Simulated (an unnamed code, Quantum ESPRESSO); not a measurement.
# ZrS2 (P-3m1): Raman and infrared activity, part 2 of 3

Which lines does ZrS2 (P-3m1) show in Raman and infrared spectra?

Quantum ESPRESSO 8.0 development, patched; DFT LDA, scalar-relativistic, plane waves, PseudoDojo norm-conserving pseudopotentials.

So far. Step 2 (A first look): A gap of 0.95 eV opens on this mesh, so the crystal is taken as an insulator; the start stands at -4.5 GPa. Step 4 (Ground state): The cell stands at 0.0013 GPa, close enough for phonons. The relaxed cell has a = 3.596, c = 5.652 Å (conventional setting).

**5. Linear response at Γ**

At q = 0 one unit cell holds all displacements; symmetry groups them into irreducible representations that are solved one by one. The response to a field gives ε∞ and the Born charges, which polar modes need. Third-order response adds the Raman tensors.

The input, ph.in:

```
phonons
&inputph
   prefix = 'x'
   outdir = './tmp'
   fildyn = 'g.dyn'
   tr2_ph = 1.0d-18
   epsil = .true.
   lraman = .true.
   elop = .true.
/
0.000000000000 0.000000000000 0.000000000000
```

Launch:

```console
> OMP_NUM_THREADS=1 mpirun -n 8 ph.x -nk 8 -in ph.in > ph.out
```

The program printed:

```text
[banners, grids, parts of the stress and lines that vanish by symmetry left out]
[banner, memory and clock lines left out]
Program PHONON v.8.0dev

[...]
(   1q-points):
[...]
Exchange-correlation= PW
                           (   1   4   0   0   0   0   0)
[...]
kinetic-energy cut-off    =      70.0000  Ry
     charge density cut-off    =     280.0000  Ry
     convergence threshold     =      1.0E-18
[...]
Exchange-correlation= PW
                           (   1   4   0   0   0   0   0)
[...]
q = (   0.0000000   0.0000000   0.0000000 )
     13 Sym.Ops. (with q -> -q+G )
     G cutoff =  327.5054  (  33789 G-vectors)     FFT grid: ( 40, 40, 60)
     number of k points=    62
[...]
Mode symmetry, D_3d (-3m)  point group:
[...]
Dielectric constant
[...]
End of electric fields calculation
          Dielectric constant in cartesian axis
          (      14.015344720       0.000000000      -0.000000000 )
          (      -0.000000000      14.015344720      -0.000000000 )
          (      -0.000000000       0.000000000       7.503208717 )
          Effective charges (d Force / dE) in cartesian axis without acoustic sum rule applied (asr)
           atom    1  Zr    Mean Z*:        5.56689
      Ex  (        7.23364        0.00000        0.00000 )
      Ey  (        0.00000        7.23364       -0.00000 )
      Ez  (        0.00000        0.00000        2.23340 )
           atom    2  S     Mean Z*:       -2.81172
      Ex  (       -3.65890        0.00000        0.00000 )
      Ey  (        0.00000       -3.65890        0.00000 )
      Ez  (        0.00000        0.00000       -1.11737 )
           atom    3  S     Mean Z*:       -2.81172
      Ex  (       -3.65890        0.00000        0.00000 )
      Ey  (        0.00000       -3.65890        0.00000 )
      Ez  (        0.00000        0.00000       -1.11737 )
          Effective charges Sum: Mean:       -0.05655
[...]
Effective charges (d Force / dE) in cartesian axis with asr applied:
           atom    1  Zr    Mean Z*:        5.58574
[...]
atom    2  S     Mean Z*:       -2.79287
[...]
atom    3  S     Mean Z*:       -2.79287
[...]
Dielectric constant from finite-differences
          (      14.014142671       0.000000000       0.000000000 )
          (       0.000000000      14.014142671      -0.000000000 )
          (       0.000000000      -0.000000000       7.502988075 )
[...]
(       0.000000000       0.000000000       0.000000000 )
          (      -0.000000000      -0.000000000       0.000000000 )
          (       0.000000000       0.000000000       0.000000000 )
          (      -0.000000000       0.000000000      -0.000000000 )
          (      -0.000000000       0.000000000      -0.000000000 )
          (       0.000000000      -0.000000000       0.000000000 )
          (       0.000000000      -0.000000000      -0.000000000 )
          (       0.000000000       0.000000000       0.000000000 )
[...]
(       0.000000000      -0.872671188      -0.003771003 )
          (      -0.000000000      -0.003771003      -0.000000000 )
          (       3.106373586       0.000000000       0.000000000 )
          (       0.000000000       3.106373586      -0.000000000 )
          (       0.000000000      -0.000000000       4.721665855 )
[...]
Representation #   1 mode #   1
[...]
End of self-consistent calculation
     Convergence has been achieved
     Representation #   2 modes #   2   3
[...]
End of self-consistent calculation
     Convergence has been achieved
     Representation #   3 mode #   4
[...]
End of self-consistent calculation
     Convergence has been achieved
     Representation #   4 mode #   5
[...]
End of self-consistent calculation
     Convergence has been achieved
     Representation #   5 modes #   6   7
[...]
End of self-consistent calculation
     Convergence has been achieved
     Representation #   6 modes #   8   9
[...]
End of self-consistent calculation
     Convergence has been achieved
[...]
Dielectric constant in cartesian axis
          (      14.015344720       0.000000000      -0.000000000 )
          (      -0.000000000      14.015344720      -0.000000000 )
          (      -0.000000000       0.000000000       7.503208717 )
          Effective charges (d Force / dE) in cartesian axis without acoustic sum rule applied (asr)
           atom    1  Zr    Mean Z*:        5.56689
      Ex  (        7.23364        0.00000        0.00000 )
      Ey  (        0.00000        7.23364       -0.00000 )
      Ez  (        0.00000        0.00000        2.23340 )
           atom    2  S     Mean Z*:       -2.81172
      Ex  (       -3.65890        0.00000        0.00000 )
      Ey  (        0.00000       -3.65890        0.00000 )
      Ez  (        0.00000        0.00000       -1.11737 )
           atom    3  S     Mean Z*:       -2.81172
      Ex  (       -3.65890        0.00000        0.00000 )
      Ey  (        0.00000       -3.65890        0.00000 )
      Ez  (        0.00000        0.00000       -1.11737 )
          Effective charges Sum: Mean:       -0.05655
[...]
Effective charges (d Force / dE) in cartesian axis with asr applied:
           atom    1  Zr    Mean Z*:        5.58574
[...]
atom    2  S     Mean Z*:       -2.79287
[...]
atom    3  S     Mean Z*:       -2.79287
[...]
q = (    0.000000000   0.000000000   0.000000000 )
[...]
freq (    1) =       0.014823 [THz] =       0.494439 [cm-1]
     freq (    2) =       0.022906 [THz] =       0.764058 [cm-1]
     freq (    3) =       0.022906 [THz] =       0.764058 [cm-1]
     freq (    4) =       4.912341 [THz] =     163.858054 [cm-1]
     freq (    5) =       4.912341 [THz] =     163.858054 [cm-1]
     freq (    6) =       7.654908 [THz] =     255.340247 [cm-1]
     freq (    7) =       7.654908 [THz] =     255.340247 [cm-1]
     freq (    8) =       9.624083 [THz] =     321.024841 [cm-1]
     freq (    9) =       9.779780 [THz] =     326.218355 [cm-1]
[...]
Mode symmetry, D_3d (-3m)  point group:
     freq (   1-   1) =          0.5  [cm-1]   --> A_2u L_2'       I
     freq (   2-   3) =          0.8  [cm-1]   --> E_u  L_3'       I
     freq (   4-   5) =        163.9  [cm-1]   --> E_u  L_3'       I
     freq (   6-   7) =        255.3  [cm-1]   --> E_g  L_3        R
     freq (   8-   8) =        321.0  [cm-1]   --> A_1g L_1        R
     freq (   9-   9) =        326.2  [cm-1]   --> A_2u L_2'       I
```

Numbers from this step:

```
miss of the charge sum rule                                       : 0.08416 e
largest acoustic frequency at the zone centre before the sum rule : 0.76 cm⁻¹
highest optical zone-centre mode (no LO-TO term)                  : 326.2 cm⁻¹
lowest optical zone-centre mode                                   : 163.9 cm⁻¹
mean high-frequency dielectric constant                           : 11.84
largest Born charge in size (third of the trace)                  : 5.567 e
```

Born charge (rows field, columns displacement), before the sum rule (e), principal values of the symmetric part by kind of site:

```
atom  atoms with these values    low  middle   high   mean
 Zr1                        1   2.23    7.23   7.23   5.57
  S2                        2  -3.66   -3.66  -1.12  -2.81
```

In full for Zr1:

```
7.23 0.00 0.00
0.00 7.23 0.00
0.00 0.00 2.23
```

High-frequency dielectric tensor:

```
14.02  0.00  0.00
 0.00 14.02  0.00
 0.00  0.00  7.50
```

The acoustic modes at Γ come out as far as 0.8 cm⁻¹ from zero, where they should vanish, a small numerical error; the Born charges miss their sum rule by 0.084 e, too much: mesh or cutoff is short for the field response.

**6. Modes with the sum rule**

A rigid shift of the crystal must cost nothing, but grids and finite bases break this; the acoustic sum rule is imposed before the matrix is diagonalised again. With Born charges the intensities follow, and the static dielectric tensor.

The input, dynmat.in:

```
&input
   fildyn = 'g.dyn'
   asr = 'crystal'
   fileig = 'dynmat.eig'
   lperm = .true.
/
```

Launch:

```console
> dynmat.x -in dynmat.in > dynmat.out
```

The program printed:

```text
[banner, memory and clock lines left out]
Program DYNMAT v.8.0dev

     Reading Dynamical Matrix from file g.dyn
     ...Force constants read
     ...epsilon and Z* read
     ...Raman cross sections read
     Acoustic Sum Rule: || Z*(ASR) - Z*(orig)|| =    6.871321E-02
     Acoustic Sum Rule: ||dyn(ASR) - dyn(orig)||=    7.795165E-06
     A direction for q was not specified:TO-LO splitting will be absent

     Polarizability (A^3 units)
     multiply by 0.216690 for Clausius-Mossotti correction (not under assume_isolated = 'mt')
        65.556251   -0.000000   -0.000000
         0.000000   65.556251    0.000000
        -0.000000   -0.000000   32.755643

     IR activities are in (D/A)^2/amu units
     Raman activities are in A^4/amu units
     multiply Raman by 0.002205 for Clausius-Mossotti correction (not under assume_isolated = 'mt')

# mode   [cm-1]    [THz]      IR          Raman   depol.fact
    1     -0.00   -0.0000    0.0000         0.0000    0.0366
    2     -0.00   -0.0000    0.0000         0.0000    0.7321
    3      0.00    0.0000    0.0000         0.0000    0.6476
    4    163.86    4.9124   32.3099         0.0000    0.7051
    5    163.86    4.9124   32.3099         0.0000    0.6668
    6    255.34    7.6549    0.0000        90.3878    0.7500
    7    255.34    7.6549    0.0000        90.3878    0.7500
    8    321.02    9.6241    0.0000      3481.8650    0.0129
    9    326.22    9.7798    3.0575         0.0000    0.0129

Electronic dielectric permittivity tensor (relative, adimensional)
        14.015345   -0.000000   -0.000000
         0.000000   14.015345    0.000000
        -0.000000   -0.000000    7.503209

 ... with zone-center polar mode contributions
        54.563766    0.000000   -0.000000
         0.000000   54.563766    0.000000
        -0.000000    0.000000    8.471338
```

This step gave:

```
mean static dielectric constant : 39.20
```

Unit eigenvectors of the mass-weighted matrix after the sum rule; no LO-TO term. The modes at Γ (shares of kinetic energy by element, %):

| mode | frequency (cm⁻¹) | symmetry | Zr % | S % |
| --- | --- | --- | --- | --- |
| 1 | 0.0 | acoustic | 59 | 41 |
| 2 | 0.0 | acoustic | 59 | 41 |
| 3 | 0.0 | acoustic | 59 | 41 |
| 4 | 163.9 | Eu | 41 | 59 |
| 5 | 163.9 | Eu | 41 | 59 |
| 6 | 255.3 | Eg | 0 | 100 |
| 7 | 255.3 | Eg | 0 | 100 |
| 8 | 321.0 | A1g | 0 | 100 |
| 9 | 326.2 | A2u | 41 | 59 |

Displacements in mode 5 (163.9 cm⁻¹), the largest set to 1:
```
Zr1  0.70 -0.21  0.00
S2  -1.00  0.30  0.00
S3  -1.00  0.30  0.00
```

Displacements in mode 6 (255.3 cm⁻¹), the largest set to 1:
```
Zr1  0.00  0.00  0.00
S2   1.00  0.00  0.00
S3  -1.00  0.00  0.00
```

Degenerate modes summed, no LO-TO term. Lines of the infrared spectrum (strongest = 100):

| position (cm⁻¹) | lines merged | label | IR intensity, relative |
| --- | --- | --- | --- |
| 164 | 2 | Eu | 100 |
| 255 | 2 | Eg | 0.0 |
| 321 | 1 | A1g | 0.0 |
| 326 | 1 | A2u | 4.7 |

Degenerate modes summed. Lines of the Raman spectrum (strongest = 100):

| position (cm⁻¹) | lines merged | label | Raman activity, relative |
| --- | --- | --- | --- |
| 164 | 2 | Eu | 0.0 |
| 255 | 2 | Eg | 5.2 |
| 321 | 1 | A1g | 100 |
| 326 | 1 | A2u | 0.0 |

Static dielectric tensor (ions relaxed, fixed cell):

```
54.56  0.00  0.00
 0.00 54.56  0.00
 0.00  0.00  8.47
```

The rule moves no optical mode by more than 0.1 cm⁻¹.

**7. Sum rules set otherwise (asr no)**

Without the rule the raw error of the acoustic modes shows.

The input, dynmat.in:

```
&input
   fildyn = 'g.dyn'
   asr = 'no'
   fileig = 'dynmat.eig'
   lperm = .true.
/
```

Launch:

```console
> dynmat.x -in dynmat.in > dynmat.out
```

The program printed:

```text
[banner, memory and clock lines left out]
Program DYNMAT v.8.0dev

     Reading Dynamical Matrix from file g.dyn
     ...Force constants read
     ...epsilon and Z* read
     ...Raman cross sections read
     A direction for q was not specified:TO-LO splitting will be absent

     Polarizability (A^3 units)
     multiply by 0.216690 for Clausius-Mossotti correction (not under assume_isolated = 'mt')
        65.556251   -0.000000   -0.000000
         0.000000   65.556251    0.000000
        -0.000000   -0.000000   32.755643

     IR activities are in (D/A)^2/amu units
     Raman activities are in A^4/amu units
     multiply Raman by 0.002205 for Clausius-Mossotti correction (not under assume_isolated = 'mt')

# mode   [cm-1]    [THz]      IR          Raman   depol.fact
    1      0.49    0.0148    0.0000         0.0000    0.0084
    2      0.76    0.0229    0.0011         0.0000    0.7431
    3      0.76    0.0229    0.0011         0.0000    0.3964
    4    163.86    4.9123   32.5003         0.0000    0.5783
    5    163.86    4.9123   32.5003         0.0000    0.7059
    6    255.34    7.6549    0.0000        90.3878    0.7500
    7    255.34    7.6549    0.0000        90.3878    0.7500
    8    321.02    9.6241    0.0000      3481.8650    0.0129
    9    326.22    9.7798    3.0584         0.0000    0.0121

Electronic dielectric permittivity tensor (relative, adimensional)
        14.015345   -0.000000   -0.000000
         0.000000   14.015345    0.000000
        -0.000000   -0.000000    7.503209

 ... with zone-center polar mode contributions
        54.803790   -0.000000   -0.000000
        -0.000000   54.803790    0.000000
        -0.000000    0.000000    8.471636

)
 **************************************************************************
```

Read from the output:

| Item | Value |
| --- | --- |
| mean static dielectric constant | 39.36 |

Zone-centre frequencies as printed; negative means imaginary. Modes:

```csv
mode,frequency (cm⁻¹)
1,0.49
2,0.76
3,0.76
4,163.9
5,163.9
6,255.3
7,255.3
8,321
9,326.2
```

Against the first rule no mode moves by more than 0.8 cm⁻¹.

**8. Sum rules set otherwise: a sum rule for molecules or wires on a crystal**

This rule also removes rotations, which suits wires and not a crystal; it is tried to see the harm.

The input, dynmat.in:

```
&input
   fildyn = 'g.dyn'
   asr = 'one-dim'
   fileig = 'dynmat.eig'
   lperm = .true.
/
```

Launch:

```console
> dynmat.x -in dynmat.in > dynmat.out
```

The program printed:

```text
[banner, memory and clock lines left out]
Program DYNMAT v.8.0dev

     Reading Dynamical Matrix from file g.dyn
     ...Force constants read
     ...epsilon and Z* read
     ...Raman cross sections read
asr rotation axis in 1D system=    3
     For the rotational sum rules    1 atoms are taken in another cell, next to their neighbours
     Acoustic Sum Rule: || Z*(ASR) - Z*(orig)|| =    6.871321E-02
     Acoustic Sum Rule: ||dyn(ASR) - dyn(orig)||=    1.399047E-01
     Message from routine dynmat:
     WARNING: the charges keep any dipole. Ignore the strengths of the modes set to zero; with q typed a rigid rotation may get a frequency
     A direction for q was not specified:TO-LO splitting will be absent

     Polarizability (A^3 units)
     multiply by 0.216690 for Clausius-Mossotti correction (not under assume_isolated = 'mt')
        65.556251   -0.000000   -0.000000
         0.000000   65.556251    0.000000
        -0.000000   -0.000000   32.755643

     IR activities are in (D/A)^2/amu units
     Raman activities are in A^4/amu units
     multiply Raman by 0.002205 for Clausius-Mossotti correction (not under assume_isolated = 'mt')

# mode   [cm-1]    [THz]      IR          Raman   depol.fact
    1     -0.00   -0.0000    1.7486         2.7767    0.7500
    2     -0.00   -0.0000    2.1163         3.3606    0.7500
    3      0.00    0.0000   12.0439        19.1251    0.7500
    4      0.00    0.0000    4.7019         7.4665    0.7500
    5    163.86    4.9124   32.3099         0.0000    0.2788
    6    209.98    6.2949   11.6992        57.6589    0.7500
    7    255.34    7.6549    0.0000        90.3878    0.7500
    8    321.02    9.6241    0.0000      3481.8650    0.0129
    9    326.22    9.7798    3.0575         0.0000    0.0132

Electronic dielectric permittivity tensor (relative, adimensional)
        14.015345   -0.000000   -0.000000
         0.000000   14.015345    0.000000
        -0.000000   -0.000000    7.503209

 ... with zone-center polar mode contributions
        30.858451  -13.686270    0.000000
       -13.686270   46.661994   -0.000000
         0.000000   -0.000000    8.471338
```

The program raised no error, yet the settings are not those of a careful run.

The fault: a sum rule for molecules or wires on a crystal; 1 optical mode is projected out to zero frequency, as if it were a rotation, and the static dielectric tensor is spoilt.

For a crystal the rule has to be 'simple' or 'crystal'.

Zone-centre frequencies as printed; negative means imaginary. Modes:

```
mode  frequency (cm⁻¹)
   1                 0
   2                 0
   3                 0
   4                 0
   5             163.9
   6               210
   7             255.3
   8               321
   9             326.2
```

**9. Modes along a direction of q (1 0 0)**

A longitudinal polar mode sets up a macroscopic field that stiffens it; the term hangs on the direction from which q goes to zero.

The input, dynmat.in:

```
&input
   fildyn = 'g.dyn'
   asr = 'crystal'
   fileig = 'dynmat.eig'
   q(1) = 1.0
   q(2) = 0.0
   q(3) = 0.0
/
```

Launch:

```console
> dynmat.x -in dynmat.in > dynmat.out
```

The program printed:

```text
[banner, memory and clock lines left out]
Program DYNMAT v.8.0dev

     Reading Dynamical Matrix from file g.dyn
     ...Force constants read
     ...epsilon and Z* read
     ...Raman cross sections read
     Acoustic Sum Rule: || Z*(ASR) - Z*(orig)|| =    6.871321E-02
     Acoustic Sum Rule: ||dyn(ASR) - dyn(orig)||=    7.795165E-06

     Polarizability (A^3 units)
     multiply by 0.216690 for Clausius-Mossotti correction (not under assume_isolated = 'mt')
        65.556251   -0.000000   -0.000000
         0.000000   65.556251    0.000000
        -0.000000   -0.000000   32.755643

     IR activities are in (D/A)^2/amu units
     Raman activities are in A^4/amu units
     multiply Raman by 0.002205 for Clausius-Mossotti correction (not under assume_isolated = 'mt')

# mode   [cm-1]    [THz]      IR          Raman   depol.fact
    1     -0.00   -0.0000    0.0000         0.0000    0.3016
    2      0.00    0.0000    0.0000         0.0000    0.0123
    3      0.00    0.0000    0.0000         0.0000    0.0598
    4    163.86    4.9124   32.3099         0.0000    0.4187
    5    255.34    7.6549    0.0000        90.3878    0.7500
    6    255.34    7.6549    0.0000        90.3878    0.7500
    7    321.02    9.6241    0.0000      3481.8650    0.0129
    8    323.31    9.6927   32.3099         0.0000    0.6975
    9    326.22    9.7798    3.0575         0.0000    0.0146

[end of the log left out, with the tail of the file of modes that dynmat.x writes under the same name]
```

Read from the output:

```
highest mode moved by the LO-TO term : 323.3 cm⁻¹
```

Zone-centre frequencies as printed; negative means imaginary. Modes:

```csv
mode,frequency (cm⁻¹)
1,0
2,0
3,0
4,163.9
5,255.3
6,255.3
7,321
8,323.3
9,326.2
```

The field moves one mode, from 164 to 323 cm⁻¹; the others stay.

**10. Modes along a direction of q (0 0 1)**

The input, dynmat.in:

```
&input
   fildyn = 'g.dyn'
   asr = 'crystal'
   fileig = 'dynmat.eig'
   q(1) = 0.0
   q(2) = 0.0
   q(3) = 1.0
/
```

Launch:

```console
> dynmat.x -in dynmat.in > dynmat.out
```

The program printed:

```text
[banner, memory and clock lines left out]
Program DYNMAT v.8.0dev

     Reading Dynamical Matrix from file g.dyn
     ...Force constants read
     ...epsilon and Z* read
     ...Raman cross sections read
     Acoustic Sum Rule: || Z*(ASR) - Z*(orig)|| =    6.871321E-02
     Acoustic Sum Rule: ||dyn(ASR) - dyn(orig)||=    7.795165E-06

     Polarizability (A^3 units)
     multiply by 0.216690 for Clausius-Mossotti correction (not under assume_isolated = 'mt')
        65.556251   -0.000000   -0.000000
         0.000000   65.556251    0.000000
        -0.000000   -0.000000   32.755643

     IR activities are in (D/A)^2/amu units
     Raman activities are in A^4/amu units
     multiply Raman by 0.002205 for Clausius-Mossotti correction (not under assume_isolated = 'mt')

# mode   [cm-1]    [THz]      IR          Raman   depol.fact
    1     -0.00   -0.0000    0.0000         0.0000    0.7224
    2      0.00    0.0000    0.0000         0.0000    0.7500
    3      0.00    0.0000    0.0000         0.0000    0.6161
    4    163.86    4.9124   32.3099         0.0000    0.5383
    5    163.86    4.9124   32.3099         0.0000    0.2838
    6    255.34    7.6549    0.0000        90.3878    0.7500
    7    255.34    7.6549    0.0000        90.3878    0.7500
    8    321.02    9.6241    0.0000      3481.8650    0.0129
    9    346.63   10.3916    3.0575         0.0000    0.0166

[end of the log left out, with the tail of the file of modes that dynmat.x writes under the same name]
```

Numbers from this step:

```
highest mode moved by the LO-TO term : 346.6 cm⁻¹
```

Zone-centre frequencies as printed; negative means imaginary. Modes:

```csv
mode,frequency (cm⁻¹)
1,0
2,0
3,0
4,163.9
5,163.9
6,255.3
7,255.3
8,321
9,346.6
```

The field moves one mode, from 326 to 347 cm⁻¹; the others stay.

[end of part 2 of 3]

[Host names and launcher messages were left out of these logs when they were recorded.]

[Logs are printed without paths, hosts, clocks, repeated set-up lines and the standing remarks that a program may print on its own settings, such as how far it seeks lower states.]

[Hosts, paths, dates, database ids (printed as entryN), source tags and the programs' standing remarks are cut or masked in the printed files.]
